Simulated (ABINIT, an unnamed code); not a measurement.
Rb2Te (Fm-3m), treated twice.

```
Rb Te
1.0
     0.00000    4.28110    4.28110
     4.28110    0.00000    4.28110
     4.28110    4.28110    0.00000
Rb Te
2 1
Direct
  0.25000 0.25000 0.25000
  0.75000 0.75000 0.75000
  0.00000 0.00000 0.00000
```

The cell and positions are those that the Materials Project relaxed with its own functionals (PBE, PBE+U or r2SCAN), kept fixed. Spin-orbit coupling is left out unless a run names it.

The first (ABINIT, G0W0 on LDA, norm-conserving files, 2×2×2 mesh, 166 bands, screening to 114.3 eV, Godby-Needs plasmon pole) moved the gap on the mesh from 1.65 eV to 2.92 eV.

What gap does the second give (ABINIT, G0W0 on LDA, norm-conserving files, 2×2×2 mesh, 377 bands, screening to 176.9 eV, Godby-Needs plasmon pole)?

3.04 eV, that is +0.13 eV from the first. More bands and a higher cutoff deepen the correlation part, unequally for the two edges.

In the G0W0 run levels were corrected at 2 k points alone, so a gap called «on the mesh» is the least over those, and an edge elsewhere would be missed.

The 2×2×2 mesh is coarse for this cell, which bears on the long-range parts of exchange and screening.

Measured cost of this study's runs, whether or not they are used above (ABINIT, LDA, Rb2Te, 3 atoms, cutoff 39 Ha), on shared hosts:

| run | k-mesh | bands | screening cutoff | frequencies | hardware | wall time |
| --- | --- | --- | --- | --- | --- | --- |
| SCF | 4×4×4 | – | – | – | 4 MPI ranks of Intel Xeon 6975P-C (Granite Rapids) | 29 s |
| states at fixed density | 2×2×2 | 413 | – | – | 3 MPI ranks of Intel Xeon 6975P-C (Granite Rapids) | 7.1 min |
| screening | 2×2×2 | 166 | 4.2 Ha | plasmon pole | 4 MPI ranks of Intel Xeon 6975P-C (Granite Rapids) | 28 s |
| G0W0 self-energy | 2×2×2 | 166 | 4.2 Ha | plasmon pole | 4 MPI ranks of Intel Xeon 6975P-C (Granite Rapids) | 14 s |
| screening | 2×2×2 | 377 | 6.5 Ha | plasmon pole | 4 MPI ranks of Intel Xeon 6975P-C (Granite Rapids) | 80 s |
| G0W0 self-energy | 2×2×2 | 377 | 6.5 Ha | plasmon pole | 4 MPI ranks of Intel Xeon 6975P-C (Granite Rapids) | 2 min |

Each time is that of one step. Some steps read the files of earlier runs, which need not all be listed here.

[Paths, hosts, dates, memory and timing lines, banners, echoed tables and standing remarks are left out of the program output.]

[Logs are printed without paths, hosts, clocks, repeated set-up lines and the standing remarks that a program may print on its own settings, such as how far it seeks lower states.]

[Runs of the session that timed out or met a known fault of the program may be left out.]

[Hosts, paths, dates, database ids (printed as entryN), source tags and the programs' standing remarks are cut or masked in the printed files.]

[G0W0 gaps are taken among the corrected bands and points alone; a level outside them can change the order at an edge.]

[Where the unnamed code stands beside ABINIT at settings called matched, ABINIT's density can come from a denser mesh and the files from another edition; pairs whose starting gaps differed by over 0.03 eV were left out, so agreement reads better than it is.]
